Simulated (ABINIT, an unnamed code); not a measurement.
# BaS: vibrational entropy S against temperature, fitted and tested on a withheld row

System: BaS, 1 Ba and 1 S in the cell, space group Fm-3m. Cell as run: a = 4.444, b = 4.444, c = 4.444 Å, angles 60.0, 60.0, 60.0°, 2 atoms.

Method: DFT LDA, scalar-relativistic, plane waves, PseudoDojo norm-conserving pseudopotentials (ABINIT 10.8.3). Settings shared by all rows: cutoff 21.5 Ha, 6×6×6 k-mesh, nonlocal form spherical harmonics, fixed occupations, 2×2×2 q-mesh, DOS mesh 12×12×12. Electron-phonon coupling alone, on the mass shell and without the expansion of the lattice, changes the 1.86 eV Kohn-Sham gap of BaS (Fm-3m) by -43 meV at 0 K and by -89 meV at 300 K, in the last sum; the other sums gave +28, -17 and -32 meV at 0 K, so the value is not converged. ABINIT PseudoDojo and the unnamed code, library NC differ by 3.1 cm⁻¹ in the root mean square and by 4.5 cm⁻¹ at most, 2.0 % of the highest mode compared (acoustic modes at Γ left out; ABINIT's values are those before the sum rule); the two use different potentials, and the cell was not relaxed for the second set. The cutoff lies under the value recommended for these files.

Harmonic thermodynamic functions per atom, summed over the density of states scaled to three modes an atom; melting is ignored.

The table, with one value held back:

| temperature (K) | vibrational entropy S (J/mol-atom/K) |
| --- | --- |
| 0 | 0.00 |
| 50 | 4.99 |
| 100 | 14.77 |
| 200 | 29.27 |
| 300 | ? |
| 400 | 45.76 |
| 500 | 51.22 |
| 600 | 55.72 |
| 700 | 59.53 |
| 800 | 62.84 |
| 900 | 65.76 |
| 1000 | 68.38 |

What vibrational entropy S should the row at temperature = 300 K hold? Fit a suitable law to the other rows.

**Law.** At high temperature the harmonic entropy is S = 3R [ln(T/θ₀) + 1] + b/T², with kθ₀ the geometric mean of ħω, so S − 3R ln T is a straight line in 1/T² (3R = 24.943 J/(mol K), T in K). Only rows from 300 K up are used. In symbols, S − 3R ln T = c0 + c1 (10⁴/T²), with vibrational entropy S in J/mol-atom/K.

**Fit.** Least squares on 7 rows: the means are 0.026951 for 10⁴/T² and -103.848 for S − 3R ln T; the sums about the means are Sxx = 0.00210642 and Sxy = 0.00940747. So c1 = Sxy/Sxx = 4.4661 and c0 = -103.848 − c1 × 0.026951 = -103.968.

| temperature (K) | 10⁴/T² | S − 3R ln T | computed | fit | computed − fit |
| --- | --- | --- | --- | --- | --- |
| 400 | 0.0625 | -103.6875 | 45.76 | 45.759 | 0.001 |
| 500 | 0.04 | -103.7935 | 51.22 | 51.224 | -0.004 |
| 600 | 0.027778 | -103.8412 | 55.72 | 55.717 | 0.003 |
| 700 | 0.020408 | -103.8762 | 59.53 | 59.529 | 0.001 |
| 800 | 0.015625 | -103.8969 | 62.84 | 62.839 | 0.001 |
| 900 | 0.012346 | -103.9149 | 65.76 | 65.762 | -0.002 |
| 1000 | 0.01 | -103.9229 | 68.38 | 68.380 | 0.000 |

The intercept is 3R (1 − ln θ₀), so θ₀ = exp(1 − c0/3R) = 176 K, or 122 cm⁻¹.

**Prediction.** At temperature = 300 K, 10⁴/T² = 0.11111, the fit gives S − 3R ln T = -103.4718, so the law predicts 38.800 J/mol-atom/K. The computed value is 38.79 J/mol-atom/K, 0.010 below the prediction (under 0.1 % of it). The row lies beyond the fitted rows, so this is an extrapolation.

Measured cost of this study's runs, whether or not they are used above (ABINIT, LDA, BaS, 2 atoms, k-mesh 6×6×6, cutoff 21.5 Ha), on shared hosts:

| run | q-mesh | hardware | wall time |
| --- | --- | --- | --- |
| single point | – | 2 MPI ranks of Arm Neoverse N1 | 11 s |
| phonons by linear response | 2×2×2 | 2 MPI ranks of Arm Neoverse N1 | 7.9 min |
| phonon density of states | 2×2×2 | 1 thread of Arm Neoverse N1 | 1.8 s |

Each time is that of one step. Some steps read the files of earlier runs, which need not all be listed here.

[Hosts, paths, dates, database ids (printed as entryN), source tags and the programs' standing remarks are cut or masked in the printed files.]
